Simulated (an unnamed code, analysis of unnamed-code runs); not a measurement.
**Ag_Ca in CaO (Fm-3m), charge −1**

Aim: the structure, spin and electronic states of Ag_Ca in CaO (Fm-3m) with charge −1. The model is a cell of 64 host atoms with 1 Ca taken out and 1 Ag put in.

Calculated with the unnamed code; plane-wave PAW DFT, LDA; relaxation and single points of a defect supercell at fixed charge in a uniform background.

### Step 1. Set-up

The cell holds 64 atoms: 31 Ca, 32 O and 1 Ag. Cell: a = 9.416 Å, b = 9.416 Å, c = 9.416 Å, α = 90.0°, β = 90.0°, γ = 90.0°. It derives from CaO (space group Fm-3m). Nearest the centre at fractional (0.500, 0.500, 0.500): Ag57 at 0.00 Å, O63 at 2.35 Å, O62 at 2.35 Å, O61 at 2.35 Å, O31 at 2.35 Å, O46 at 2.35 Å, O53 at 2.35 Å, Ca58 at 3.33 Å. The cell carries charge −1.

Known beforehand: the electronic dielectric constant, 3.86, and the static one, 15.75, from a response run on this crystal (DFPT, PBEsol) at that run's own cell.

The cell's shortest repeat is 9.4 Å.

### Step 2. Geometry, LDA

Random displacements of about 0.05 Å break the site symmetry at the start, so that the relaxation can reach a distorted minimum if there is one. Forces are taken at the zone centre alone. The cell holds 1 electron more than the neutral one, with a uniform background that keeps it neutral on the whole.

Input file qm1.relax_smeared/input.yaml:

```yaml
crystal:
  lattice:
    - [9.41582367, 0.0, 0.0]
    - [0.0, 9.41582367, 0.0]
    - [0.0, 0.0, 9.41582367]
  atoms:
    - { symbol: Ca, position: [0.0, 0.0, 0.0] }
    - { symbol: Ca, position: [0.0, 0.25, 0.25] }
    - { symbol: Ca, position: [0.25, 0.0, 0.25] }
    - { symbol: Ca, position: [0.25, 0.25, 0.0] }
    - { symbol: O, position: [0.0, 0.0, 0.25] }
    - { symbol: O, position: [0.0, 0.25, 0.0] }
    - { symbol: O, position: [0.25, 0.0, 0.0] }
    - { symbol: O, position: [0.25, 0.25, 0.25] }
    - { symbol: Ca, position: [0.0, 0.0, 0.5] }
    - { symbol: Ca, position: [0.0, 0.25, 0.75] }
    - { symbol: Ca, position: [0.25, 0.0, 0.75] }
    - { symbol: Ca, position: [0.25, 0.25, 0.5] }
    - { symbol: O, position: [0.0, 0.0, 0.75] }
    - { symbol: O, position: [0.0, 0.25, 0.5] }
    - { symbol: O, position: [0.25, 0.0, 0.5] }
    - { symbol: O, position: [0.25, 0.25, 0.75] }
    - { symbol: Ca, position: [0.0, 0.5, 0.0] }
    - { symbol: Ca, position: [0.0, 0.75, 0.25] }
    - { symbol: Ca, position: [0.25, 0.5, 0.25] }
    - { symbol: Ca, position: [0.25, 0.75, 0.0] }
    - { symbol: O, position: [0.0, 0.5, 0.25] }
    - { symbol: O, position: [0.0, 0.75, 0.0] }
    - { symbol: O, position: [0.25, 0.5, 0.0] }
    - { symbol: O, position: [0.25, 0.75, 0.25] }
    - { symbol: Ca, position: [0.0, 0.5, 0.5] }
    - { symbol: Ca, position: [0.0, 0.75, 0.75] }
    - { symbol: Ca, position: [0.25, 0.5, 0.75] }
    - { symbol: Ca, position: [0.25, 0.75, 0.5] }
    - { symbol: O, position: [0.0, 0.5, 0.75] }
    - { symbol: O, position: [0.0, 0.75, 0.5] }
    - { symbol: O, position: [0.25, 0.5, 0.5] }
    - { symbol: O, position: [0.25, 0.75, 0.75] }
    - { symbol: Ca, position: [0.5, 0.0, 0.0] }
    - { symbol: Ca, position: [0.5, 0.25, 0.25] }
    - { symbol: Ca, position: [0.75, 0.0, 0.25] }
    - { symbol: Ca, position: [0.75, 0.25, 0.0] }
    - { symbol: O, position: [0.5, 0.0, 0.25] }
    - { symbol: O, position: [0.5, 0.25, 0.0] }
    - { symbol: O, position: [0.75, 0.0, 0.0] }
    - { symbol: O, position: [0.75, 0.25, 0.25] }
    - { symbol: Ca, position: [0.5, 0.0, 0.5] }
    - { symbol: Ca, position: [0.5, 0.25, 0.75] }
    - { symbol: Ca, position: [0.75, 0.0, 0.75] }
    - { symbol: Ca, position: [0.75, 0.25, 0.5] }
    - { symbol: O, position: [0.5, 0.0, 0.75] }
    - { symbol: O, position: [0.5, 0.25, 0.5] }
    - { symbol: O, position: [0.75, 0.0, 0.5] }
    - { symbol: O, position: [0.75, 0.25, 0.75] }
    - { symbol: Ca, position: [0.5, 0.5, 0.0] }
    - { symbol: Ca, position: [0.5, 0.75, 0.25] }
    - { symbol: Ca, position: [0.75, 0.5, 0.25] }
    - { symbol: Ca, position: [0.75, 0.75, 0.0] }
    - { symbol: O, position: [0.5, 0.5, 0.25] }
    - { symbol: O, position: [0.5, 0.75, 0.0] }
    - { symbol: O, position: [0.75, 0.5, 0.0] }
    - { symbol: O, position: [0.75, 0.75, 0.25] }
    - { symbol: Ag, position: [0.5, 0.5, 0.5] }
    - { symbol: Ca, position: [0.5, 0.75, 0.75] }
    - { symbol: Ca, position: [0.75, 0.5, 0.75] }
    - { symbol: Ca, position: [0.75, 0.75, 0.5] }
    - { symbol: O, position: [0.5, 0.5, 0.75] }
    - { symbol: O, position: [0.5, 0.75, 0.5] }
    - { symbol: O, position: [0.75, 0.5, 0.5] }
    - { symbol: O, position: [0.75, 0.75, 0.75] }
  host:
    repeats: [2, 2, 2]
    atoms:
      - { symbol: Ca, position: [0.0, 0.0, 0.0] }
      - { symbol: Ca, position: [0.0, 0.5, 0.5] }
      # ... 6 more atoms of the perfect host
total_charge: -1
basis:
  ecutwfc: 420
  xc_grid: 2
hamiltonian:
  xc: lda
kpoints:
  mp_grid: { grid: [1, 1, 1] }
scf:
  occupations: { method: fermi_dirac, width: 0.01 }
  max_iter: 60
output:
  forces: true
  charged_corrections:
    epsilon: 3.86
    static_epsilon: 15.75
    defect_position: [0.5, 0.5, 0.5]
relax:
  f_tol: 0.01
  max_steps: 80
  random_displacement: { amplitude: 0.05, seed: 8677 }
checkpoint:
  write: "../qm1.relax_smeared.run"
  compress: false
  write_wavefunctions: true
  write_every: 100000
```

On the command line:

```bash
$ dft run input.yaml --threads 8 --pin off --max-ram 14131MiB --backend cpu --events-out ev --progress --plain --runs-dir out
```

Numbers of over 12 decimals in the logs are rounded to 6 here.

Output:

```text
[... repeated set-up lines and file paths are left out, and long positions are rounded to six places ...]
Engine: dft, aarch64-unknown-linux-gnu
Pseudopotentials: kind: paw
Pseudopotential: Ca, paw, valence charge 10, recommended cutoff 420 eV (normal), Ca.paw
Pseudopotential: O, paw, valence charge 6, recommended cutoff 420 eV (normal), O.paw
Pseudopotential: Ag, paw, valence charge 19, recommended cutoff 420 eV (normal), Ag.paw
Functional definition: SPW92
  exchange = slater_x
  correlation = pw_c
Crystal: 64 atoms, lattice volume = 834.786 Å³
Basis set: ecut = 420 eV, 16279 PW (Γ), exchange–correlation on 128×128×128 points (8 copies of the dense FFT grid, shifted against one another)
Bands: 325, of which v1, the nominal top of the filled ones, is band 261 counted from 1 (260 counted from 0)
Symmetry: 1 space group operations
k-points: 1
Non-local potential: Ca, projectors of the file, l = 0: 3, l = 1: 2, l = 2: 2
Non-local potential: O, projectors of the file, l = 0: 2, l = 1: 2, l = 2: 1
Non-local potential: Ag, projectors of the file, l = 0: 3, l = 1: 2, l = 2: 2, l = 3: 1
PAW form: soft (Blöchl's): semilocal exchange-correlation on the pseudo side does not see the compensation charge
PAW frozen core: Ca, regenerated for the run's functional, and the local potential with it (the file was generated under x = pbe(κ = 0.804, μ = 0.219515), c = pbe(β = 0.066725))
PAW frozen core: O, regenerated for the run's functional, and the local potential with it (the file was generated under x = pbe(κ = 0.804, μ = 0.219515), c = pbe(β = 0.066725))
PAW frozen core: Ag, regenerated for the run's functional, and the local potential with it (the file was generated under x = pbe(κ = 0.804, μ = 0.219515), c = pbe(β = 0.066725))
PAW one-centre angular grid: Ca, 110 points (default); XC on 64 Gauss nodes
PAW one-centre angular grid: O, 110 points (default); XC on 64 Gauss nodes
PAW one-centre angular grid: Ag, 590 points (default); XC on 64 Gauss nodes
Initial density: superposition of atomic densities (neutral atoms scaled as one to the charged cell's electrons: chi_scale 0, normalization atom), corrected by the library's trained network
Initial wavefunctions: pseudopotential atomic-orbital guess
Functional: x = slater, c = lda
SCF iter   1: F=—  HF=-80278.765305 eV  |F-HF|=—  |Δ(HF+E_count)|=         —  Δρ=1.73e-2  dr2=2.33e0  ethr=1.77e-3  ⟨swp⟩=8.0  Hψ=1452  notcnv=0  defer=12
preconditioner: auto → Resta (q_TF=auto, 2.523 Å⁻¹)  ε∞=3.7  [insulator: Δε(μ)=1.820 eV  Ē_g=16.538 eV  σ=0.010 eV  W_gap=1.00  n_scr=250 (ndim 8)  ℏωp=27.3 eV  f_vac=0.000  D(μ)=0.00/eV (n_scr^D=0)  ε∞_Penn≈3.7]
SCF iter   2: F=—  HF=-80278.204877 eV  |F-HF|=—  |Δ(HF+E_count)|=   5.60e-1  Δρ=6.56e-3  dr2=2.60e-1  ethr=4.47e-4  ⟨swp⟩=2.0  Hψ=489  notcnv=0  defer=58
SCF iter   3: F=—  HF=-80278.134484 eV  |F-HF|=—  |Δ(HF+E_count)|=   7.04e-2  Δρ=2.87e-3  dr2=7.09e-2  ethr=4.99e-5  ⟨swp⟩=2.0  Hψ=406  notcnv=0  defer=58
SCF iter   4: F=—  HF=-80278.114065 eV  |F-HF|=—  |Δ(HF+E_count)|=   2.04e-2  Δρ=1.24e-3  dr2=1.47e-2  ethr=1.36e-5  ⟨swp⟩=2.0  Hψ=374  notcnv=0  defer=58
SCF iter   5: F=—  HF=-80278.108966 eV  |F-HF|=—  |Δ(HF+E_count)|=   5.10e-3  Δρ=3.41e-4  dr2=1.06e-3  ethr=2.81e-6  ⟨swp⟩=3.0  Hψ=534  notcnv=0  defer=58
SCF iter   6: F=—  HF=-80278.110977 eV  |F-HF|=—  |Δ(HF+E_count)|=   2.01e-3  Δρ=7.38e-5  dr2=5.08e-5  ethr=2.02e-7  ⟨swp⟩=2.0  Hψ=457  notcnv=0  defer=58
SCF iter   7: F=—  HF=-80278.110974 eV  |F-HF|=—  |Δ(HF+E_count)|=   3.07e-6  Δρ=1.88e-5  dr2=2.71e-6  ethr=9.74e-9  ⟨swp⟩=2.0  Hψ=471  notcnv=0  defer=58
SCF iter   8: F=-80278.110974 eV  HF=-80278.110974 eV  |F-HF|=2.98e-7  |Δ(HF+E_count)|=   9.51e-8  Δρ=7.74e-6  dr2=4.48e-7  ethr=4.79e-10  ⟨swp⟩=4.0  Hψ=856  notcnv=0
SCF 1 converged in 8 iterations: F = -80278.110974 eV  dr2 = 4.48e-7
  greatest PAW one-centre occupation: 1.002 electrons in one spin orbital (limit 2), on the Ag atom at site 56 (counted from 0), in its partial waves of l = 0
relax step   1: F+E_penalty+E_count = -80278.11097402 eV  Δ(F+E_penalty+E_count) = +0.000e0 eV  max|allowed force component| = 1.921e0 eV/Å  Δτ_max = 0.0000 Å  (8 SCF iters, dr2 threshold 2.50e-6 eV, accepted)
[... the SCF cycles and remarks between the steps are left out from here to the last step ...]
relax step   2: F+E_penalty+E_count = -80279.18329516 eV  Δ(F+E_penalty+E_count) = -1.072e0 eV  max|allowed force component| = 9.159e-1 eV/Å  Δτ_max = 0.1943 Å  (6 SCF iters, dr2 threshold 1.00e-4 eV, accepted)
relax step   3: F+E_penalty+E_count = -80279.66862082 eV  Δ(F+E_penalty+E_count) = -4.853e-1 eV  max|allowed force component| = 1.126e-1 eV/Å  Δτ_max = 0.0952 Å  (6 SCF iters, dr2 threshold 5.24e-5 eV, accepted)
relax step   4: F+E_penalty+E_count = -80279.68222911 eV  Δ(F+E_penalty+E_count) = -1.361e-2 eV  max|allowed force component| = 3.444e-3 eV/Å  Δτ_max = 0.0170 Å  (7 SCF iters, dr2 threshold 7.93e-7 eV, accepted)
iter 1 solved again at ethr=4.11e-12 eV; its pass at ethr=3.10e-3 eV (dr2=2.15e-8 eV) is discarded
SCF iter   1: F=—  HF=-80279.682229 eV  |F-HF|=—  |Δ(HF+E_count)|=         —  Δρ=1.81e-6  dr2=2.10e-8  ethr=4.11e-12  ⟨swp⟩=1.0  Hψ=903  notcnv=0  defer=57
SCF iter   2: F=-80279.682229 eV  HF=-80279.682229 eV  |F-HF|=7.42e-10  |Δ(HF+E_count)|=  2.04e-10  Δρ=1.00e-6  dr2=7.73e-9  ethr=4.01e-12  ⟨swp⟩=3.0  Hψ=666  notcnv=0
SCF 5 converged in 2 iterations: F = -80279.682229 eV  dr2 = 7.73e-9
relax step   5: F+E_penalty+E_count = -80279.68222912 eV  Δ(F+E_penalty+E_count) = -2.066e-9 eV  max|allowed force component| = 3.453e-3 eV/Å  Δτ_max = 0.0000 Å  (2 SCF iters, accepted)
NSCF: frozen V_eff on 1 k-points
the band table was solved once a step of the walk had ended and its energy, with any forces and stress, was formed, with the checks that follow a solve (1311 applications of the Hamiltonian). They found nothing against the state; [...]
SCF converged after 2 iterations
Free energy (F): -80279.682229 eV
Harris-Foulkes:  -80279.682229 eV  (|F-HF|=7.42e-10)
Internal energy: -80279.682229 eV  (E = F + TS)
E sigma→0 (E₀):  -80279.682229 eV
Fermi energy:    10.161025 eV
--- Per-component energies (eV) ---
  E_band       = -3129.045416
  E_kinetic    = 14856.461942
  E_local      = -30085.408855  (includes V_loc(G=0)·N_el)
  E_nonlocal   = 3769.990865
  E_hartree    = 10286.682420
  E_xc         = -6781.921316
  E_vxc        = -8601.875129  (∫ρ·V_xc dr)
  E_paw        = -33789.437394  (= ΣΔE_a)
  E_vpaw       = -3641.658790  (= ΣTr[D̂ρ^β])
  E_aug_tail   = 0.080128  (compensation charges beyond the density's cutoff)
  E_ewald      = -38548.734452
  E_core_change = 12.604434  (= ΣΔE_core)
  E_smearing   = -0.000000  (= −TS)
  E_closure    = -0.000000  (closes the sum)
  E_deformation_potential = -20.349741  (in the stress; not in F)
  Σ components = -80279.682229   (vs F -80279.682229, Δ=0.00e0)
--- Forces (eV/Å), atoms counted from 1 ---
  atom   1  Ca     0.00177657     0.00004665    -0.00130258
  atom   2  Ca     0.00219174    -0.00037931    -0.00087825
  [... 9 atoms left out ...]
  atom  12  Ca    -0.00186940     0.00016754    -0.00091033
  [... 18 atoms left out ...]
  atom  31  O     -0.00250612     0.00189640    -0.00024946
  [... 2 atoms left out ...]
  atom  34  Ca     0.00076319     0.00131567     0.00023099
  [... 7 atoms left out ...]
  atom  42  Ca    -0.00022585     0.00125086    -0.00068024
  [... 3 atoms left out ...]
  atom  46  O     -0.00064030    -0.00150581    -0.00052817
  [... 6 atoms left out ...]
  atom  53  O     -0.00067353     0.00038803    -0.00179926
  [... 3 atoms left out ...]
  atom  57  Ag    -0.00260446    -0.00014912     0.00063905
  [... 3 atoms left out ...]
  atom  61  O      0.00030256     0.00057543     0.00158060
  atom  62  O     -0.00021720     0.00214862     0.00060590
  atom  63  O     -0.00099911    -0.00085512    -0.00132399
  [... 1 atom left out ...]
  max |Σ_I F_I| component: 1.74e-5 eV/Å
--- Charged-cell corrections in eV (Makov–Payne, q = -1.000 e, ε = 15.750) ---
  F (periodic)     = -80279.682229  (uncorrected; the corrections below are reported, never added to it)
  E_corr1          = +0.137749  (monopole, q²α_M/2εL)
  F Makov-Payne    = -80279.544480  (F + E_corr1; no measured alignment; for a localised charge, not one spread in a band: unchecked)
  no potential alignment in this run, which stands beside a crystal: run the host's input off dft write-host-input, and read the two finished runs by dft place-levels (neither reads a slab, a wire or a sheet, whose cell leaves a vacuum)
--- Band table (eV) ---
  k-point 0: bands = ["-80.6079", "-44.1984", "-44.1983", "-44.1982", [... 317 left out ...] "16.0163", "16.0433", "16.0434", "16.0988"]
--- Relaxed structure (5 steps of the walk, 5 accepted, 0 SCFs on fresh bases) ---
  F+E_penalty+E_count = -80279.68222912 eV   max|allowed force component| = 3.453e-3 eV/Å
  atoms:
    - { symbol: Ca, position: [-0.000592, 0.000174, 0.000205] }
    - { symbol: Ca, position: [-0.000568, 0.251166, 0.251188] }
    [... 9 atoms left out ...]
    - { symbol: Ca, position: [0.253101, 0.253771, 0.500219] }
    [... 18 atoms left out ...]
    - { symbol: O, position: [0.236750, 0.500146, 0.500190] }
    [... 2 atoms left out ...]
    - { symbol: Ca, position: [0.499442, 0.253767, 0.253795] }
    [... 7 atoms left out ...]
    - { symbol: Ca, position: [0.499439, 0.253745, 0.746635] }
    [... 3 atoms left out ...]
    - { symbol: O, position: [0.499507, 0.237407, 0.500212] }
    [... 6 atoms left out ...]
    - { symbol: O, position: [0.499488, 0.500179, 0.237441] }
    [... 3 atoms left out ...]
    - { symbol: Ag, position: [0.499591, 0.500181, 0.500175] }
    [... 3 atoms left out ...]
    - { symbol: O, position: [0.499463, 0.500160, 0.762955] }
    - { symbol: O, position: [0.499492, 0.762934, 0.500180] }
    - { symbol: O, position: [0.762305, 0.500198, 0.500206] }
    [... 1 atom left out ...]
```

Wall time 26 s (8 threads of Arm Neoverse N1, shared host); peak memory 1.2 GiB.

Relaxation path:

```csv
step,energy less that of the first step (eV),largest force component (eV/Å)
1,0.0000,1.9215
2,-1.0723,0.9159
3,-1.5576,0.1126
4,-1.5713,0.0034
5,-1.5713,0.0035
```

The atoms that moved most (Å, from the sites as typed, ahead of the random displacement, the mean shift of all atoms taken out):

```csv
atom,dx,dy,dz,length
O63,0.121,0.000,0.000,0.121
O46,0.000,-0.120,0.000,0.120
O61,0.000,0.000,0.120,0.120
O62,0.000,0.120,0.000,0.120
O53,0.000,0.000,-0.120,0.120
O31,-0.120,0.000,0.000,0.120
Ca59,-0.034,0.000,-0.034,0.048
Ca28,0.034,-0.034,0.000,0.048
```

The largest force component ends at 0.0035 eV/Å, within the tolerance of 0.01 eV/Å. The energy fell by 1.57 eV, counted from the randomly displaced start.

Neighbours of Ag57 at the end:

```csv
atom,distance (Å)
O63,2.474
O53,2.474
O62,2.474
O46,2.474
O61,2.474
O31,2.475
Ca59,3.280
Ca51,3.280
Ca44,3.280
Ca60,3.280
Ca34,3.281
Ca50,3.281
Ca58,3.282
Ca28,3.282
Ca42,3.282
Ca19,3.282
```

[end of part 1 of 2]

[Logs are printed without paths, hosts, clocks, repeated set-up lines and the standing remarks that a program may print on its own settings, such as how far it seeks lower states.]

[Hosts, paths, dates, database ids (printed as entryN), source tags and the programs' standing remarks are cut or masked in the printed files.]

[A defect's name tells the site on which it was built; relaxed atoms can leave that site.]

[For some hosts the program warned that the k-mesh of the response run may be too coarse for force constants and the static dielectric constant; such warnings are not shown here.]
